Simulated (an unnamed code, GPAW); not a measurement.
## Optical response of a layer of Ga2SO (model structure)

A sheet has no bulk dielectric constant, so the results for Ga2SO (model structure) are given per area. The cell was made here by substitution or stacking, whether or not such a phase is known. The cell is first relaxed with the unnamed code.

Method: DFT, RPBE, plane-wave PAW (GPAW data sets), scalar-relativistic, RPA, optical limit, in GPAW 26.7.0.

### 1. The structure

The cell holds 4 atoms: 2 Ga, 1 S and 1 O. Cell: a = 3.325 Å, b = 3.325 Å, c = 32.229 Å, α = 90.0°, β = 90.0°, γ = 60.0°. The S of the upper face replaced by O in a single layer of GaS. Vacuum lies along c. The height across the vacuum is the one that the program set for its solve, not the one typed.

### 2. Relaxation

Spectra hang on bond lengths, so the cell is first brought to its minimum.

This step: DFT, RPBE, plane-wave PAW, default files, scalar-relativistic, relaxation (unnamed code).

input.yaml reads:

```yaml
crystal:
  lattice:
    - [3.325040606, -2.9e-09, 0.0]
    - [1.6625203055, 2.879569632, 0.0]
    - [0.0, 0.0, 20.56739631]
  atoms:
    - { symbol: Ga, position: [0.6666666667, 0.6666666667, 0.55464821] }
    - { symbol: Ga, position: [0.6666666667, 0.6666666667, 0.44535179] }
    - { symbol: S, position: [0.3333333333, 0.3333333333, 0.39754954] }
    - { symbol: O, position: [0.0, 0.0, 0.60245046] }
  periodic: [true, true, false]
kpoints:
  mp_grid: { grid: [8, 8, 1] }
scf:
  occupations: { method: fermi_dirac, width: 0.05 }
hamiltonian:
  xc: rpbe
output:
  forces: true
  stress: true
relax:
  f_tol: 0.02
  max_steps: 50
  cell: {}
```

Command:

```sh
> dft run input.yaml --threads 1 --pin off --max-ram 4096MiB --backend cpu --events-out ev --progress --plain --runs-dir out
```

Numbers of over 12 decimals in the logs are rounded to 6 here.

The program printed:

```text
Warning: crystal.periodic: the lattice vector that does not repeat stood 0.000° off the slab's normal, 20.567 Å along it as the deck builds it. The run solves the slab on a vector along the normal, 32.229 Å long, with every atom where it was (on the deck's vector they left 16.35 Å outside them, and the widest stretch free of ions among them is 2.25 Å). A fractional position that the run reports is one of the run's ce [...]
crystal.periodic: the lattice vector that does not repeat stood 0.000° off the slab's normal, 20.567 Å along it as the deck builds it. The run solves the slab on a vector along the normal, 32.229 Å long, with every atom where it was (on the deck's vector they left 16.35 Å outside them, and the widest stretch free of ions among them is 2.25 Å). A fractional position that the run reports is one of the run's cell, which [...]
Engine: dft, aarch64-unknown-linux-gnu
Pseudopotentials: kind: paw
Pseudopotential: Ga, paw, valence charge 13, recommended cutoff 420 eV (normal), Ga.paw
Pseudopotential: S, paw, valence charge 6, recommended cutoff 420 eV (normal), S.paw
Pseudopotential: O, paw, valence charge 6, recommended cutoff 420 eV (normal), O.paw
Functional definition: RPBE
  parameter kappa = 0.804
  parameter beta = 0.066725
  exchange = rpbe_x(kappa = kappa, mu = beta*pi^2/3)
  correlation = pbe_c(beta = beta)
Crystal: 4 atoms, lattice volume = 308.578 Å³
Basis set: ecut = 420 eV, 6095 PW (Γ), exchange–correlation on 48×48×432 points (8 copies of the dense FFT grid, shifted against one another)
Bands: 23, of which v1, the nominal top of the filled ones, is band 19 counted from 1 (18 counted from 0)
Symmetry: 6 space group operations
Space group: P3m1 (ITA 156), of the structure as read, at distance tolerance 6.8e-5 Å
k-points: 10 of 64 (time reversal used)
Non-local potential: Ga, projectors of the file, l = 0: 2, l = 1: 2, l = 2: 3, l = 3: 1
Non-local potential: S, projectors of the file, l = 0: 2, l = 1: 2, l = 2: 2
Non-local potential: O, projectors of the file, l = 0: 2, l = 1: 2, l = 2: 1
PAW form: soft (Blöchl's): semilocal exchange-correlation on the pseudo side does not see the compensation charge
PAW frozen core: Ga, regenerated for the run's functional, and the local potential with it (the file was generated under x = pbe(κ = 0.804, μ = 0.219515), c = pbe(β = 0.066725))
PAW frozen core: S, regenerated for the run's functional, and the local potential with it (the file was generated under x = pbe(κ = 0.804, μ = 0.219515), c = pbe(β = 0.066725))
PAW frozen core: O, regenerated for the run's functional, and the local potential with it (the file was generated under x = pbe(κ = 0.804, μ = 0.219515), c = pbe(β = 0.066725))
PAW one-centre angular grid: Ga, 590 points (default); XC on 64 Gauss nodes
PAW one-centre angular grid: S, 110 points (default); XC on 64 Gauss nodes
PAW one-centre angular grid: O, 110 points (default); XC on 64 Gauss nodes
Initial density: superposition of atomic densities (neutral atoms: chi_scale 0, normalization atom), corrected by the library's trained network
Initial wavefunctions: pseudopotential atomic-orbital guess
Functional: x = rpbe, c = pbe(β = 0.066725)
SCF iter   1: F=—  HF=-9051.971872 eV  |F-HF|=—  |Δ(HF+E_count)|=         —  Δρ=1.82e-3  dr2=9.31e-3  ethr=1.77e-3  ⟨swp⟩=12.1  Hψ=1677  notcnv=0
preconditioner: auto → Resta (q_TF=auto, 1.924 Å⁻¹)  ε∞=1.8  [insulator: Δε(μ)=2.445 eV  Ē_g=14.785 eV  σ=0.050 eV  W_gap=1.00  n_scr=18 (ndim 8)  ℏωp=13.0 eV  f_vac=0.767  D(μ)=0.00/eV (n_scr^D=0)  ε∞_Penn≈1.8  vacuum switching on, ρ_ref=1.6e-2 e/Å³]
SCF iter   2: F=—  HF=-9051.968546 eV  |F-HF|=—  |Δ(HF+E_count)|=   3.33e-3  Δρ=7.54e-4  dr2=1.52e-3  ethr=2.45e-5  ⟨swp⟩=3.1  Hψ=755  notcnv=0
SCF iter   3: F=—  HF=-9051.968817 eV  |F-HF|=—  |Δ(HF+E_count)|=   2.71e-4  Δρ=3.83e-4  dr2=4.57e-4  ethr=4.01e-6  ⟨swp⟩=3.0  Hψ=450  notcnv=0
SCF iter   4: F=—  HF=-9051.969140 eV  |F-HF|=—  |Δ(HF+E_count)|=   3.23e-4  Δρ=2.83e-4  dr2=3.20e-4  ethr=1.20e-6  ⟨swp⟩=3.1  Hψ=495  notcnv=0
SCF iter   5: F=—  HF=-9051.969140 eV  |F-HF|=—  |Δ(HF+E_count)|=   1.57e-7  Δρ=1.03e-4  dr2=9.81e-5  ethr=8.41e-7  ⟨swp⟩=3.0  Hψ=390  notcnv=0
SCF iter   6: F=—  HF=-9051.969104 eV  |F-HF|=—  |Δ(HF+E_count)|=   3.65e-5  Δρ=3.44e-5  dr2=3.57e-6  ethr=2.58e-7  ⟨swp⟩=2.3  Hψ=303  notcnv=0
SCF iter   7: F=—  HF=-9051.969107 eV  |F-HF|=—  |Δ(HF+E_count)|=   3.43e-6  Δρ=1.34e-5  dr2=5.58e-7  ethr=9.39e-9  ⟨swp⟩=3.2  Hψ=486  notcnv=0
SCF iter   8: F=-9051.969108 eV  HF=-9051.969108 eV  |F-HF|=5.63e-8  |Δ(HF+E_count)|=   8.46e-7  Δρ=4.63e-6  dr2=6.07e-8  ethr=2.63e-10  ⟨swp⟩=5.2  Hψ=1412  notcnv=0
SCF 1 converged in 8 iterations: F = -9051.969108 eV  dr2 = 6.07e-8
  greatest PAW one-centre occupation: 0.995 electrons in one spin orbital (limit 2), on the Ga atom at site 0 (counted from 0), in its partial waves of l = 2
relax step   1: F+E_penalty+E_count = -9051.96910786 eV  Δ(F+E_penalty+E_count) = +0.000e0 eV  max|allowed force component| = 5.270e0 eV/Å  Δτ_max = 0.0000 Å  P = +6.744 N/m  Ω = 308.578 Å³  fix = [c, alpha, beta]  reactions: c +0.000 N/m  (8 SCF iters, dr2 threshold 1.00e-7 eV, accepted)
Crystal: 4 atoms, lattice volume = 319.130 Å³
Basis set: ecut = 420 eV, 6287 PW (Γ), exchange–correlation on 48×48×432 points (8 copies of the dense FFT grid, shifted against one another)
Initial density: handed on by an earlier stage of this run
Initial wavefunctions: those handed on with the density
iter 1 solved again at ethr=2.08e-3 eV; its pass at ethr=3.10e-3 eV (dr2=7.90e-1 eV) is discarded
SCF iter   1: F=—  HF=-9053.293496 eV  |F-HF|=—  |Δ(HF+E_count)|=         —  Δρ=1.16e-2  dr2=7.99e-1  ethr=2.08e-3  ⟨swp⟩=2.0  Hψ=1728  notcnv=0
preconditioner: auto → Resta (q_TF=auto, 1.914 Å⁻¹)  ε∞=1.8  [insulator: Δε(μ)=2.078 eV  Ē_g=14.793 eV  σ=0.050 eV  W_gap=1.00  n_scr=18 (ndim 8)  ℏωp=12.8 eV  f_vac=0.764  D(μ)=0.00/eV (n_scr^D=0)  ε∞_Penn≈1.8  vacuum switching on, ρ_ref=1.6e-2 e/Å³]
SCF iter   2: F=—  HF=-9053.214028 eV  |F-HF|=—  |Δ(HF+E_count)|=   7.95e-2  Δρ=7.75e-3  dr2=7.53e-1  ethr=2.08e-3  ⟨swp⟩=5.1  Hψ=687  notcnv=0
SCF iter   3: F=—  HF=-9053.141163 eV  |F-HF|=—  |Δ(HF+E_count)|=   7.29e-2  Δρ=4.43e-3  dr2=1.32e-1  ethr=1.98e-3  ⟨swp⟩=4.0  Hψ=431  notcnv=0
SCF iter   4: F=—  HF=-9053.123255 eV  |F-HF|=—  |Δ(HF+E_count)|=   1.79e-2  Δρ=2.17e-3  dr2=1.07e-2  ethr=3.46e-4  ⟨swp⟩=3.3  Hψ=502  notcnv=0
SCF iter   5: F=—  HF=-9053.122578 eV  |F-HF|=—  |Δ(HF+E_count)|=   6.77e-4  Δρ=7.64e-4  dr2=7.72e-4  ethr=2.80e-5  ⟨swp⟩=2.6  Hψ=437  notcnv=0
[...]
SCF iter   4: F=—  HF=-9053.210984 eV  |F-HF|=—  |Δ(HF+E_count)|=   3.88e-4  Δρ=5.00e-4  dr2=6.85e-4  ethr=1.02e-5  ⟨swp⟩=3.2  Hψ=542  notcnv=0
SCF iter   5: F=—  HF=-9053.210980 eV  |F-HF|=—  |Δ(HF+E_count)|=   4.31e-6  Δρ=1.44e-4  dr2=6.01e-5  ethr=1.80e-6  ⟨swp⟩=2.3  Hψ=425  notcnv=0
SCF iter   6: F=—  HF=-9053.210942 eV  |F-HF|=—  |Δ(HF+E_count)|=   3.77e-5  Δρ=5.23e-5  dr2=8.07e-6  ethr=1.58e-7  ⟨swp⟩=3.5  Hψ=496  notcnv=0
SCF iter   7: F=-9053.210946 eV  HF=-9053.210946 eV  |F-HF|=1.79e-7  |Δ(HF+E_count)|=   4.19e-6  Δρ=1.14e-5  dr2=2.85e-7  ethr=1.05e-9  ⟨swp⟩=5.2  Hψ=1437  notcnv=0
SCF 3 converged in 7 iterations: F = -9053.210946 eV  dr2 = 2.85e-7
  greatest PAW one-centre occupation: 0.996 electrons in one spin orbital (limit 2), on the Ga atom at site 0 (counted from 0), in its partial waves of l = 2
relax step   3: F+E_penalty+E_count = -9053.21094623 eV  Δ(F+E_penalty+E_count) = -8.794e-2 eV  max|allowed force component| = 3.040e-1 eV/Å  Δτ_max = 0.0689 Å  P = +0.854 N/m  Ω = 320.541 Å³  energy of the carried Pulay correction = -3.183e-3 eV  fix = [c, alpha, beta]  reactions: c +0.000 N/m  (7 SCF iters, dr2 threshold 4.00e-7 eV, accepted)
[...]
relax step   4: F+E_penalty+E_count = -9053.21865917 eV  Δ(F+E_penalty+E_count) = -7.713e-3 eV  max|allowed force component| = 4.809e-2 eV/Å  Δτ_max = 0.0208 Å  P = +0.273 N/m  Ω = 323.502 Å³  energy of the carried Pulay correction = -3.953e-3 eV  fix = [c, alpha, beta]  reactions: c +0.000 N/m  (7 SCF iters, dr2 threshold 4.00e-7 eV, accepted)
[...]
relax step   5: F+E_penalty+E_count = -9053.21891809 eV  Δ(F+E_penalty+E_count) = -2.589e-4 eV  max|allowed force component| = 1.720e-3 eV/Å  Δτ_max = 0.0046 Å  P = +0.061 N/m  Ω = 324.597 Å³  energy of the carried Pulay correction = -4.236e-3 eV  fix = [c, alpha, beta]  reactions: c +0.000 N/m  (6 SCF iters, dr2 threshold 1.45e-7 eV, accepted)
[...]
relax step   6: F+E_penalty+E_count = -9053.21886311 eV  Δ(F+E_penalty+E_count) = +5.498e-5 eV  max|allowed force component| = 2.285e-3 eV/Å  Δτ_max = 0.0009 Å  P = +0.009 N/m  Ω = 324.883 Å³  energy of the carried Pulay correction = -4.309e-3 eV  fix = [c, alpha, beta]  reactions: c +0.000 N/m  (6 SCF iters, dr2 threshold 4.67e-9 eV, accepted)
[...]
relax step   7: F+E_penalty+E_count = -9053.22456013 eV  Δ(F+E_penalty+E_count) = -5.697e-3 eV  max|allowed force component| = 2.449e-3 eV/Å  Δτ_max = 0.0000 Å  P = +0.105 N/m  Ω = 324.883 Å³  fix = [c, alpha, beta]  reactions: c +0.000 N/m  stress off target by 1.05e-1 N/m on what of the cell is left free  SCF on the basis re-selected at this cell (its energy is not comparable with the rows above)  (10 SCF iters)
[...]
relax step   8: F+E_penalty+E_count = -9053.22447991 eV  Δ(F+E_penalty+E_count) = +8.021e-5 eV  max|allowed force component| = 6.152e-4 eV/Å  Δτ_max = 0.0016 Å  P = +0.008 N/m  Ω = 325.418 Å³  energy of the carried Pulay correction = -1.388e-4 eV  fix = [c, alpha, beta]  reactions: c +0.000 N/m  (6 SCF iters, dr2 threshold 1.37e-8 eV, accepted)
iter 1 solved again at ethr=7.68e-7 eV; its pass at ethr=3.10e-3 eV (dr2=2.92e-4 eV) is discarded
SCF iter   1: F=—  HF=-9053.222927 eV  |F-HF|=—  |Δ(HF+E_count)|=         —  Δρ=6.95e-5  dr2=3.82e-7  ethr=7.68e-7  ⟨swp⟩=5.1  Hψ=2453  notcnv=0
eigensolver tolerance schedule: the retry pair's looser diagonalisation over-reported the residual by 763.93 of it (diagonalisation noise at 0.23 of the residual, at the tolerance the schedule requests for it); recorded, not acted on — ethr = c·dr2/N_el stays at c = 1.0e-1
preconditioner: auto → Resta (q_TF=auto, 1.907 Å⁻¹)  ε∞=1.8  [insulator: Δε(μ)=1.504 eV  Ē_g=14.641 eV  σ=0.050 eV  W_gap=1.00  n_scr=18 (ndim 8)  ℏωp=12.7 eV  f_vac=0.761  D(μ)=0.00/eV (n_scr^D=0)  ε∞_Penn≈1.8  vacuum switching on, ρ_ref=1.6e-2 e/Å³]
SCF iter   2: F=—  HF=-9053.223973 eV  |F-HF|=—  |Δ(HF+E_count)|=   1.05e-3  Δρ=3.48e-5  dr2=1.05e-7  ethr=1.00e-9  ⟨swp⟩=4.3  Hψ=676  notcnv=0
SCF iter   3: F=—  HF=-9053.224584 eV  |F-HF|=—  |Δ(HF+E_count)|=   6.11e-4  Δρ=8.25e-6  dr2=1.49e-7  ethr=2.76e-10  ⟨swp⟩=3.3  Hψ=499  notcnv=0
SCF iter   4: F=—  HF=-9053.224634 eV  |F-HF|=—  |Δ(HF+E_count)|=   5.01e-5  Δρ=3.47e-6  dr2=5.71e-8  ethr=2.76e-10  ⟨swp⟩=3.6  Hψ=475  notcnv=0
SCF iter   5: F=—  HF=-9053.224651 eV  |F-HF|=—  |Δ(HF+E_count)|=   1.66e-5  Δρ=1.38e-6  dr2=3.10e-9  ethr=1.50e-10  ⟨swp⟩=2.3  Hψ=284  notcnv=0
SCF iter   6: F=—  HF=-9053.224657 eV  |F-HF|=—  |Δ(HF+E_count)|=   5.77e-6  Δρ=4.74e-7  dr2=9.14e-10  ethr=8.16e-12  ⟨swp⟩=3.1  Hψ=472  notcnv=0
SCF iter   7: F=—  HF=-9053.224658 eV  |F-HF|=—  |Δ(HF+E_count)|=   1.06e-6  Δρ=1.13e-7  dr2=3.48e-11  ethr=2.40e-12  ⟨swp⟩=2.8  Hψ=356  notcnv=0
SCF iter   8: F=-9053.224658 eV  HF=-9053.224658 eV  |F-HF|=1.30e-9  |Δ(HF+E_count)|=   1.41e-7  Δρ=4.53e-8  dr2=3.92e-12  ethr=1.00e-12  ⟨swp⟩=8.9  Hψ=1504  notcnv=0
SCF 9 converged in 8 iterations: F = -9053.224658 eV  dr2 = 3.92e-12
relax step   9: F+E_penalty+E_count = -9053.22465792 eV  Δ(F+E_penalty+E_count) = -1.780e-4 eV  max|allowed force component| = 5.929e-4 eV/Å  Δτ_max = 0.0000 Å  P = +0.009 N/m  Ω = 325.418 Å³  fix = [c, alpha, beta]  reactions: c +0.000 N/m  stress off target by 8.70e-3 N/m on what of the cell is left free  SCF on the basis re-selected at this cell (its energy is not comparable with the rows above)  (8 SCF iters)
basis re-selected at this cell: Δ(F+E_penalty+E_count) = -1.780e-4 eV, ΔP = +0.001 N/m vs the last step (what re-selecting the basis moved, of the pressure what is left beyond the Pulay correction that the steps carried, after the strain that the cell walked since its last selection, with what the two solves' SCF thresholds leave and, on support functions, any second-order correction that the steps lacked; it is no m [...]
SCF converged after 8 iterations
Free energy (F): -9053.224658 eV
Harris-Foulkes:  -9053.224658 eV  (|F-HF|=1.30e-9)
Internal energy: -9053.224658 eV  (E = F + TS)
E sigma→0 (E₀):  -9053.224658 eV
Entropy (-TS):   -0.000000 eV (-0.000 meV/atom)
Fermi energy:    -5.330836 eV
--- Per-component energies (eV) ---
  E_band       = -610.470071
  E_kinetic    = 509.203531
  E_local      = -84118.998029  (includes V_loc(G=0)·N_el)
  E_nonlocal   = 927.965299
  E_hartree    = 41616.016272
  E_xc         = -307.517499
  E_vxc        = -294.256881  (∫ρ·V_xc dr)
  E_paw        = -4755.265650  (= ΣΔE_a)
  E_vpaw       = -866.418632  (= ΣTr[D̂ρ^β])
  E_aug_tail   = 0.002114  (compensation charges beyond the density's cutoff)
  E_ewald      = 37075.674914
  E_core_change = -0.305609  (= ΣΔE_core)
  E_smearing   = -0.000000  (= −TS)
  E_closure    = -0.000000  (closes the sum)
  Σ components = -9053.224658   (vs F -9053.224658, Δ=0.00e0)
--- Forces (eV/Å), atoms counted from 1 ---
  atom   1  Ga     0.00000000     0.00000000    -0.00059326
  atom   2  Ga    -0.00000000    -0.00000000     0.00051724
  atom   3  S     -0.00000000     0.00000000     0.00027833
  atom   4  O      0.00000000     0.00000000    -0.00020362
  max |Σ_I F_I| component: 1.30e-6 eV/Å
--- 2D stress c σ (N/m, compression-positive) ---
        0.008698       0.000000      -0.000000
        0.000000       0.008698      -0.000000
       -0.000000      -0.000000       0.000000
  P = ½ c Tr σ = 0.0087 N/m
--- Relaxed structure (7 steps of the walk, 7 accepted, 2 SCFs on fresh bases) ---
  F+E_penalty+E_count = -9053.22465792 eV   max|allowed force component| = 5.929e-4 eV/Å   (the final SCF, on the basis selected at the relaxed cell)
  cell:  # Å, volume = 325.4181 Å³
    - [3.414563, -2.9712760379714324e-9, 0]
    - [1.707282, 2.957098, 0]
    - [0, 0, 32.228557]
  atoms:
    - { symbol: Ga, position: [0.666667, 0.666667, 0.362883] }
    - { symbol: Ga, position: [0.666667, 0.666667, 0.285071] }
    - { symbol: S, position: [0.333333, 0.333333, 0.247917] }
    - { symbol: O, position: [-9.33464453714557e-18, 0, 0.380475] }
```

Run time: 48 s. Hardware: 1 thread of Arm Neoverse V2, shared host; peak memory 0.46 GiB.

With the open boundary the program solves in a cell lengthened to 32.2 Å along the normal; volumes below are of that cell.

Relaxation path:

```tsv
step	energy less that of the first step (eV)	largest force component (eV/Å)	volume (Å³)
1	0.0000	5.2702	308.58
2	-1.1539	1.2504	319.13
3	-1.2418	0.3040	320.54
4	-1.2496	0.0481	323.50
5	-1.2498	0.0017	324.60
6	-1.2498	0.0023	324.88
7*	-1.2555	0.0024	324.88
8	-1.2554	0.0006	325.42
9*	-1.2555	0.0006	325.42
```

Relaxation steps marked * repeat the geometry before them on a plane-wave basis chosen anew for their cell, so energy and pressure can jump there.

The run keeps the 6 symmetry operations that it works with, so distortions that break them were not tested.

```tsv
cell as run	before	after	change
a (Å)	3.325	3.415	+2.7 %
b (Å)	3.325	3.415	+2.7 %
```

The atoms that moved most (Å, along periodic axes as changes of fractional coordinates times the final cell, across vacuum about the mean position):

```tsv
atom	dx	dy	dz	length
Ga1	0.000	0.000	0.288	0.288
S3	0.000	0.000	-0.187	0.187
O4	0.000	0.000	-0.129	0.129
Ga2	0.000	0.000	0.028	0.028
```

Final coordinates:

```
Ga S O
1.0
     3.41456    0.00000    0.00000
     1.70728    2.95710    0.00000
     0.00000    0.00000   32.22856
Ga S O
2 1 1
Direct
  0.66667 0.66667 0.36288
  0.66667 0.66667 0.28507
  0.33333 0.33333 0.24792
  0.00000 0.00000 0.38048
```

The relaxation ends with a largest force component of 5.9e-4 eV/Å.

(Part 1 of 2 ends here.)

[Machine, clock and banner lines and Python warnings are left out of the logs.]

[Logs are printed without paths, hosts, clocks, repeated set-up lines and the standing remarks that a program may print on its own settings, such as how far it seeks lower states.]

[Hosts, paths, dates, database ids (printed as entryN), source tags and the programs' standing remarks are cut or masked in the printed files.]
